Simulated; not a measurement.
# TePb (Fm-3m): phonons at finite temperature

How do the phonons of TePb change with temperature at fixed cell?

Calculated with an electronic-structure code; DFT PBE, scalar-relativistic, plane waves, PAW; PAW set soft_1.

This is a report of a sequence of runs, with most program output left out.

### Step 1. Set-up

The structure is cubic, space group Fm-3m (No. 225). Conventional cell: a = 6.462 Å, b = 6.462 Å, c = 6.462 Å, α = 90.00°, β = 90.00°, γ = 90.00°. Te has 6 Pb at 3.23 Å nearest. Pb has 6 Te at 3.23 Å nearest. Farther neighbours and most contacts between anions are not listed.

### Step 2. A first coarse run

Before spending time, one coarse run tells the gap and the pressure of the starting cell.

input.yaml reads:

```yaml
crystal:
  lattice:
    - [0.0, 3.231, 3.231]
    - [3.231, 0.0, 3.231]
    - [3.231, 3.231, 0.0]
  atoms:
    - { symbol: Te, position: [0.5, 0.5, 0.5] }
    - { symbol: Pb, position: [0.0, 0.0, 0.0] }
kpoints:
  mp_grid: { grid: [6, 6, 6] }
hamiltonian:
  xc: pbe
  pseudopotentials: { kind: paw, paw: { folder: soft_1 } }
scf:
  occupations: { method: gaussian, width: 0.1 }
  lower_state_search: "off"
output:
  forces: true
  stress: true
  eigenvalues: true
```

Launch:

```bash
> dft run input.yaml --threads 8 --pin off --max-ram 16384MiB --backend cpu --events-out ev --progress --plain --runs-dir out
```

It took 0.4 s on 8 threads of Arm Neoverse V1, shared host; peak memory 0.35 GiB; 1.9 s of CPU time.

This step gave:

```yaml
pressure: 2.150 GPa
volume_per_atom: 33.73 Å³/atom
gap_on_the_k_mesh: 0.7366 eV
```

The start is under 2.2 GPa at this level and looks like an insulator or semiconductor on this mesh.

### Step 3. Finding the static equilibrium

Phonons are second derivatives about a minimum, so cell and atoms are relaxed first, inside the symmetry of the start.

input.yaml, the sections that differ from step 2:

```yaml
kpoints:
  mp_grid: { grid: [8, 8, 8] }
scf:
  occupations: { method: gaussian, width: 0.02 }
  lower_state_search: "off"
output:
  forces: true
  stress: true
  eigenvalues: true
  write_density: true
  write_potential: true
  elf: true
  volumetric_format: npy
relax:
  adjacent_minimum: "off"
  f_tol: 0.005
  max_steps: 80
  cell: { stress_tol: 0.05 }
# crystal, hamiltonian: as in step 2
```

Wall time 2 s (8 threads); peak memory 0.41 GiB.

The steps of the relaxation:

```csv
step,energy less that of the first step (eV),largest force component (eV/Å),pressure (GPa),volume (Å³)
1,0.0000,0.0000,2.14,67.46
2,-0.0197,0.0000,-0.51,71.87
3,-0.0214,0.0000,-0.04,70.98
4*,-0.0219,0.0000,-0.05,70.98
```

Relaxation steps marked * repeat the geometry before them on a plane-wave basis chosen anew for their cell, so energy and pressure can jump there.

The run keeps the 48 symmetry operations that it works with, so distortions that break them were not tested.

```csv
"conventional cell, symmetrised",before,after,change
a (Å),6.462,6.573,+1.7 %
b (Å),6.462,6.573,+1.7 %
c (Å),6.462,6.573,+1.7 %
volume (Å³/atom),33.73,35.49,+5.2 %
```

The relaxed structure:

```xyz
2
Lattice="0.0000 3.2863 3.2863 3.2863 0.0000 3.2863 3.2863 3.2863 0.0000" Properties=species:S:1:pos:R:3 pbc="T T T"
Te    3.2863    3.2863    3.2863
Pb    0.0000    0.0000    0.0000
```

Numbers from this step:

| Item | Value |
| --- | --- |
| pressure | -0.04747 GPa |
| gap on the k-mesh | 0.8368 eV |
| volume per atom | 35.49 Å³/atom |

Electrostatic potential energy in the ac plane of the conventional cell at fractional y = 0.000, with atoms of Te and Pb within 0.2 Å of it. With pseudopotentials it is smooth inside the atoms' cores, unlike the true potential.

Ten even steps from '_' (-33 eV) to '@' (12 eV), each cell a mean:
```
____::##@@%%++::%%@@==--%%@@%%++____
__..++%%@@@@##--::--::**%%@@@@##--__
++**%%@@@@@@@@##++++**%%@@@@@@%%##++
%%%%@@@@@@@@@@@@%%%%@@@@@@@@@@@@@@%%
@@@@@@@@@@@@@@@@@@@@@@@@@@@@@@@@@@@@
##%%@@@@@@@@@@%%####%%@@@@@@@@@@%%%%
--==##@@@@@@%%++::::==##@@@@@@%%**--
**::==%%@@%%**..______==%%@@@@**::==
@@**--##@@%%++____..__::##@@%%++--@@
@@==--%%@@%%++________::##@@%%++::%%
--::**%%@@@@##--____..++%%@@@@##--::
++**%%@@@@@@%%##++++**%%@@@@@@@@##++
%%@@@@@@@@@@@@@@%%%%%%@@@@@@@@@@@@%%
@@@@@@@@@@@@@@@@@@@@@@@@@@@@@@@@@@@@
##%%@@@@@@@@@@%%%%##%%@@@@@@@@@@%%##
::==##@@@@@@%%**----==##@@@@@@%%++::
____==%%@@@@**::==**::==%%@@%%**..__
..__::##@@%%++--@@@@**--##@@%%++____
```
Columns run along a (6.6 Å; values clipped at the 3rd and 97th percentile), rows up along c (6.6 Å), edges of the conventional cell, whose origin can differ from the input's. Atoms in or near the plane, at fractional coordinates: Te at (0.50, 0.00), Te at (0.00, 0.50), Pb at (0.00, 0.00), Pb at (0.50, 0.50).

ELF in the ac plane of the conventional cell at fractional y = 0.000, with atoms of Te and Pb within 0.2 Å of it. It is the smooth field of the valence electrons, not physical close to the nuclei.

Values, 10 rows by 16 columns, each cell a mean:
```
0.16 0.34 0.39 0.26 0.45 0.62 0.41 0.18 0.14 0.30 0.56 0.58 0.28 0.33 0.40 0.21
0.37 0.34 0.24 0.14 0.26 0.52 0.61 0.57 0.56 0.60 0.59 0.37 0.14 0.19 0.31 0.36
0.45 0.41 0.29 0.14 0.09 0.16 0.28 0.35 0.36 0.31 0.21 0.10 0.10 0.22 0.37 0.44
0.48 0.55 0.62 0.45 0.19 0.23 0.36 0.39 0.39 0.38 0.29 0.18 0.32 0.59 0.60 0.50
0.08 0.23 0.53 0.59 0.30 0.35 0.39 0.13 0.08 0.28 0.41 0.28 0.47 0.61 0.36 0.11
0.14 0.30 0.56 0.58 0.28 0.33 0.40 0.21 0.16 0.34 0.39 0.26 0.45 0.62 0.41 0.18
0.56 0.60 0.59 0.37 0.14 0.19 0.31 0.36 0.37 0.34 0.24 0.14 0.26 0.52 0.61 0.57
0.36 0.31 0.21 0.10 0.10 0.22 0.37 0.44 0.45 0.41 0.29 0.14 0.09 0.16 0.28 0.35
0.39 0.38 0.29 0.18 0.32 0.59 0.60 0.50 0.48 0.55 0.62 0.45 0.19 0.23 0.36 0.39
0.08 0.28 0.41 0.28 0.47 0.61 0.36 0.11 0.08 0.23 0.53 0.59 0.30 0.35 0.39 0.13
```
Columns run along a (6.6 Å), rows up along c (6.6 Å), edges of the conventional cell, whose origin can differ from the input's. Atoms in or near the plane, at fractional coordinates: Te at (0.50, 0.00), Te at (0.00, 0.50), Pb at (0.00, 0.00), Pb at (0.50, 0.50).

Valence density in the ac plane of the conventional cell at fractional y = 0.000, with atoms of Te and Pb within 0.2 Å of it. It is the smooth field of the valence electrons, not physical close to the nuclei.

Values in e/Å³, 10 rows by 16 columns, each cell a mean:
```
 5  3  1  0  0  0  2  6  8  3  1  0  0  0  2  4
 1  0  0  0  0  0  0  1  1  0  0  0  0  0  0  1
 0  0  0  0  0  0  0  0  0  0  0  0  0  0  0  0
 1  1  0  0  0  0  0  1  1  1  0  0  0  0  0  1
12  4  1  0  0  0  2  5  6  3  1  0  0  0  2  9
 8  3  1  0  0  0  2  4  5  3  1  0  0  0  2  6
 1  0  0  0  0  0  0  1  1  0  0  0  0  0  0  1
 0  0  0  0  0  0  0  0  0  0  0  0  0  0  0  0
 1  1  0  0  0  0  0  1  1  1  0  0  0  0  0  1
 6  3  1  0  0  0  2  9 12  4  1  0  0  0  2  5
```
Columns run along a (6.6 Å), rows up along c (6.6 Å), edges of the conventional cell, whose origin can differ from the input's. Atoms in or near the plane, at fractional coordinates: Te at (0.50, 0.00), Te at (0.00, 0.50), Pb at (0.00, 0.00), Pb at (0.50, 0.50).

The relaxation ends with a pressure of -0.05 GPa.

### Step 4. Tight relaxation

The relaxation is repeated with tighter thresholds on force and stress, since phonons are sensitive to what is left; a change of mesh or smearing in the input moves the cell too.

input.yaml, the sections that differ from step 3:

```yaml
crystal:
  lattice:
    - [0.0, 3.286291441, 3.286291441]
    - [3.286291441, 0.0, 3.286291441]
    - [3.286291441, 3.286291441, 0.0]
  atoms:
    - { symbol: Te, position: [0.5, 0.5, 0.5] }
    - { symbol: Pb, position: [0.0, 0.0, 0.0] }
scf:
  occupations: { method: fixed }
  lower_state_search: "off"
output:
  forces: true
  stress: true
  eigenvalues: true
relax:
  adjacent_minimum: "off"
  f_tol: 0.001
  max_steps: 60
  cell: { stress_tol: 0.01 }
# kpoints, hamiltonian: as in step 3
```

The job ended after 1.6 s (8 threads; peak memory 0.4 GiB).

Little changed from the start: no atom moved by 0.005 Å and no cell edge by 0.1 %.

Numbers from this step:

```yaml
pressure: 0.008091 GPa
gap_on_the_k_mesh: 0.8342 eV
volume_per_atom: 35.44 Å³/atom
```

The residual pressure is 0.0081 GPa, small enough for phonons.

### Step 5. An input with a fault

This input was changed on purpose, to see how the program answers.

input.yaml reads:

```yaml
crystal:
  lattice:
    - [0.0, 3.2847099083, 3.2847099083]
    - [3.2847099083, 0.0, 3.2847099083]
    - [3.2847099083, 3.2847099083, 0.0]
  atoms:
    - { symbol: Te, position: [0.5, 0.5, 0.5] }
    - { symbol: Pb, position: [0.0, 0.0, 0.0] }
kpoints:
  mp_grid: { grid: [6, 6, 6] }
hamiltonian:
  xc: pbe
  pseudopotentials: { kind: paw, paw: { folder: soft_1 } }
scf:
  occupations: { method: fixed }
  lower_state_search: "off"
  max_iter: 80
output:
  eigenvalues: true
phonons:
  supercell: [2, 2, 2]
  dielectric: false
  self_consistent: { temperatures: [] }
```

It took 0.02 s on 8 threads; peak memory 0.023 GiB.

The input was rejected at the start.

The program's message: “Error: YAML parse error: error: line 23 column 36: phonons.self_consistent.temperatures: must list at least one temperature in K, e.g. [100, 200, 300]
  --> <input>:23:36
   |
21 |   supercell: [2, 2, …”

The fault put into the input: no temperature.

### Step 6. Self-consistent phonons

Harmonic theory ignores how far atoms move; here frames sampled at temperature supply the forces, and the run stops at an error target or a frame limit.

input.yaml, the sections that differ from step 5:

```yaml
kpoints:
  mp_grid: { grid: [4, 4, 4] }
scf:
  occupations: { method: fixed }
  lower_state_search: "off"
output:
  stress: true
  eigenvalues: true
phonons:
  method: fd
  dielectric: false
  supercell: [2, 2, 2]
  temperatures: { t_max: 1000, t_step: 50 }
  qpath:
    path:
      - [[0.0, 0.0, 0.0], [0.5, 0.0, 0.5], [0.625, 0.25, 0.625]]
      - [[0.375, 0.375, 0.75], [0.0, 0.0, 0.0], [0.5, 0.5, 0.5], [0.5, 0.25, 0.75], [0.5, 0.0, 0.5]]
    npoints: 10
  self_consistent:
    temperatures: [50.0, 200.0, 400.0, 800.0]
    max_frames: 96
    max_frequency_error: 3.0
# crystal, hamiltonian: as in step 5
```

Run time: 12 min. Hardware: 8 threads; peak memory 2.7 GiB; 89 min of CPU time.

This step gave:

| Property | Result |
| --- | --- |
| point group | m-3m |
| frames solved | 96 |
| pressure of the lattice at rest | 0.004113 GPa |

50 K; each column in its own order of rank; one wavevector of each set of like ones; translations left out; no LO-TO term. Modes at 50K, by row:

```csv
q1,q2,q3,rank,harmonic (cm⁻¹),gaussian (cm⁻¹),gaussian error (cm⁻¹),hessian (cm⁻¹),hessian error (cm⁻¹),path integral (cm⁻¹),path integral error (cm⁻¹)
0,0,0,1,-43.2,18.4,0.2,16.5,1.4,14.6,0.4
0,0,0,2,-43.2,18.4,0.2,16.5,1.4,14.6,0.4
0,0,0,3,-43.2,18.4,0.2,16.5,1.4,14.6,0.4
0,0,0.5,1,51.6,53.3,0.3,51.1,0.8,51.5,0.4
0,0,0.5,2,51.6,53.3,0.3,51.1,0.8,51.5,0.4
0,0,0.5,3,88,88.7,0.3,86.4,0.9,85.7,0.5
0,0,0.5,4,88.8,89.7,0.3,86.4,0.9,85.7,0.5
0,0,0.5,5,88.8,89.7,0.3,87.2,1.1,87.3,0.4
0,0,0.5,6,101.6,102.2,0.9,100.5,1.5,100.8,0.9
0,0.5,0.5,1,8,19.2,0.2,19.1,0.2,19.8,0.2
0,0.5,0.5,2,8,19.2,0.2,19.1,0.2,19.8,0.2
0,0.5,0.5,3,12.8,24.6,0.3,24.4,0.3,24.6,0.3
0,0.5,0.5,4,45.6,59.4,0.6,58.8,0.6,60,0.6
0,0.5,0.5,5,45.6,59.4,0.6,58.8,0.6,60,0.6
0,0.5,0.5,6,55.6,68.5,0.8,68,0.8,69.2,0.9
```

200 K; each column in its own order of rank; one wavevector of each set of like ones; translations left out; no LO-TO term. Modes at 200K, by row:

```csv
q1,q2,q3,rank,harmonic (cm⁻¹),gaussian (cm⁻¹),gaussian error (cm⁻¹),hessian (cm⁻¹),hessian error (cm⁻¹),path integral (cm⁻¹),path integral error (cm⁻¹)
0,0,0,1,-43.2,36.6,0.4,32.6,0.8,31.6,0.4
0,0,0,2,-43.2,36.6,0.4,32.6,0.8,31.6,0.4
0,0,0,3,-43.2,36.6,0.4,32.6,0.8,31.6,0.4
0,0,0.5,1,51.6,54.7,0.2,51.1,0.3,51,0.2
0,0,0.5,2,51.6,54.7,0.2,51.1,0.3,51,0.2
0,0,0.5,3,88,88.9,0.4,85.2,0.5,84.3,0.5
0,0,0.5,4,88.8,90.5,0.3,85.2,0.5,84.3,0.5
0,0,0.5,5,88.8,90.5,0.3,85.9,0.5,85.8,0.4
0,0,0.5,6,101.6,103.6,0.4,100.1,0.6,99.7,0.4
0,0.5,0.5,1,8,22.1,0.2,21.7,0.2,21.7,0.2
0,0.5,0.5,2,8,22.1,0.2,21.7,0.2,21.7,0.2
0,0.5,0.5,3,12.8,27.8,0.2,27.4,0.2,27.2,0.2
0,0.5,0.5,4,45.6,64.5,0.3,62.5,0.3,62.5,0.3
0,0.5,0.5,5,45.6,64.5,0.3,62.5,0.3,62.5,0.3
0,0.5,0.5,6,55.6,73.2,0.6,71.1,0.7,71.2,0.4
```

400 K; each column in its own order of rank; one wavevector of each set of like ones; translations left out; no LO-TO term. Modes at 400K, by row:

```csv
q1,q2,q3,rank,harmonic (cm⁻¹),gaussian (cm⁻¹),gaussian error (cm⁻¹),hessian (cm⁻¹),hessian error (cm⁻¹),path integral (cm⁻¹),path integral error (cm⁻¹)
0,0,0,1,-43.2,48.4,0.4,42.2,0.7,41.8,0.5
0,0,0,2,-43.2,48.4,0.4,42.2,0.7,41.8,0.5
0,0,0,3,-43.2,48.4,0.4,42.2,0.7,41.8,0.5
0,0,0.5,1,51.6,55.9,0.3,50.9,0.6,50.2,0.4
0,0,0.5,2,51.6,55.9,0.3,50.9,0.6,50.2,0.4
0,0,0.5,3,88,88.7,0.3,83.8,0.6,81.5,0.6
0,0,0.5,4,88.8,91.1,0.3,83.8,0.6,81.5,0.6
0,0,0.5,5,88.8,91.1,0.3,84.4,0.4,83.4,0.5
0,0,0.5,6,101.6,104.4,0.5,99.4,0.7,98.3,0.7
0,0.5,0.5,1,8,23.5,0.2,23.1,0.2,22.7,0.2
0,0.5,0.5,2,8,23.5,0.2,23.1,0.2,22.7,0.2
0,0.5,0.5,3,12.8,30.4,0.4,29.9,0.4,29.5,0.4
0,0.5,0.5,4,45.6,69.8,0.4,66,0.6,65.7,0.5
0,0.5,0.5,5,45.6,69.8,0.4,66,0.6,65.7,0.5
0,0.5,0.5,6,55.6,77.3,0.9,73.6,1.2,73.8,1.1
```

800 K; each column in its own order of rank; one wavevector of each set of like ones; translations left out; no LO-TO term. Modes at 800K, by row:

```csv
q1,q2,q3,rank,harmonic (cm⁻¹),gaussian (cm⁻¹),gaussian error (cm⁻¹),hessian (cm⁻¹),hessian error (cm⁻¹),path integral (cm⁻¹),path integral error (cm⁻¹)
0,0,0,1,-43.2,61.4,0.6,51.8,1.8,52,1.3
0,0,0,2,-43.2,61.4,0.6,51.8,1.8,52,1.3
0,0,0,3,-43.2,61.4,0.6,51.8,1.8,52,1.3
0,0,0.5,1,51.6,57,0.6,49.9,1.5,48.5,1.8
0,0,0.5,2,51.6,57,0.6,49.9,1.5,48.5,1.8
0,0,0.5,3,88,88.9,0.4,81.2,1.5,76.7,4.3
0,0,0.5,4,88.8,91.2,0.4,81.2,1.5,76.7,4.3
0,0,0.5,5,88.8,91.2,0.4,82.8,1,81.5,1
0,0,0.5,6,101.6,106.4,1.2,99.2,2,95.8,5.4
0,0.5,0.5,1,8,25.3,0.4,24.6,0.5,23.5,2.5
0,0.5,0.5,2,8,25.3,0.4,24.6,0.5,23.5,2.5
0,0.5,0.5,3,12.8,33,0.6,32.1,0.8,31,2.7
0,0.5,0.5,4,45.6,77.8,0.6,70.9,1.6,69.3,4.5
0,0.5,0.5,5,45.6,77.8,0.6,70.9,1.6,69.3,4.5
0,0.5,0.5,6,55.6,86.6,1.7,80.2,2.6,79.1,3.6
```

By temperature, by row:

```csv
T (K),verdict,pressure (GPa),error (GPa),vibrational free energy (eV/cell),entropy (J/mol-cell/K),free energy beyond the Gaussian (eV/cell),"mean-square displacement of the first Te, sum over three axes, rings (Å²)",rings doubtful
50,stable,0.2695,0.02,0.00933,34.57,-9.95e-4,0.01947,false
200,stable,0.5125,0.012,-0.09503,89.1,-0.00238,0.03818,false
400,stable,0.8274,0.019,-0.3142,118.7,-0.00621,0.06729,false
800,stable,1.453,0.083,-0.8748,148.3,-0.0167,0.1327,true
```

Table of lowest frequency on the supercell's wavevectors (translations apart) by temperature:

```csv
temperature (K),harmonic (cm⁻¹),gaussian (cm⁻¹),hessian (cm⁻¹),path integral (cm⁻¹)
50,-43.2,18.4,16.5,14.6
200,-43.2,22.1,21.7,21.7
400,-43.2,23.5,23.1,22.7
800,-43.2,25.3,24.6,23.5
```

Free-energy Hessian at 800 K, interpolated by phonopy, no LO-TO term. Phonon branches along the path, in cm⁻¹:

```csv
point,branch 1,branch 2,branch 3,branch 4,branch 5,branch 6
Γ,0,0,0,52,52,52
halfway,35,35,48,70,71,71
X,25,25,32,71,71,80
halfway,28,35,35,72,74,82
U,35,42,51,73,81,85
jump to K,35,42,51,73,81,85
halfway,38,44,63,67,78,80
Γ,0,0,0,52,52,52
halfway,38,38,59,67,67,78
L,50,50,81,81,83,99
halfway,44,46,67,77,84,91
W,41,41,49,73,83,83
halfway,33,38,38,72,76,83
X,25,25,32,71,71,80
```

The lowest frequency on the supercell's wavevectors (translations apart) is 22.1 cm⁻¹ at 200 K (gaussian); 21.7 cm⁻¹ at 200 K (hessian). On this path the spectrum ends at 99.2 cm⁻¹ (at L).

### Step 7. Summary of results

| Quantity | Value |
| --- | --- |
| 50 K | stable; softest mode 16.5 cm⁻¹ (harmonic -43.2); pressure 0.270 GPa |
| 200 K | stable; softest mode 21.7 cm⁻¹ (harmonic -43.2); pressure 0.512 GPa |
| 400 K | stable; softest mode 23.1 cm⁻¹ (harmonic -43.2); pressure 0.827 GPa |
| 800 K | stable; softest mode 24.6 cm⁻¹ (harmonic -43.2); pressure 1.45 GPa |

**Reading.** At fixed cell TePb is judged stable at 50 K, stable at 200 K, stable at 400 K and stable at 800 K. The harmonic crystal is unstable (lowest mode 43i cm⁻¹). Thermal and zero-point motion stabilise it at 50, 200, 400 and 800 K. At 800 K the largest relative shift among harmonically stable modes above 20 cm⁻¹ that exceeds three times its error is at q = (0, 0.5, 0.5): 45.6 cm⁻¹ becomes 70.9 ± 1.6 cm⁻¹, matching modes by rank. The pressure column includes 0.0041 GPa of the lattice at rest on the supercell's coarser k-mesh; in the Gaussian the ions' motion adds +1.45 GPa at 800 K, from the supercell's own modes alone. The cell is held fixed, the 16-atom supercell samples only its own wavevectors, and LO–TO splitting and linewidths are not included; the verdicts are statistical. The program marks its path-integral figures as doubtful at some temperatures.

[Logs are printed without paths, hosts, clocks, repeated set-up lines and the standing remarks that a program may print on its own settings, such as how far it seeks lower states.]

[Hosts, paths, dates, database ids (printed as entryN), source tags and the programs' standing remarks are cut or masked in the printed files.]

[A step with changed settings may run another functional than the one named; its input shows which.]

[Pressures of single members of a volume series are the stress at the run's cutoff; with an incomplete basis they can lie off −dE/dV of the same runs, and they are not shown converged.]
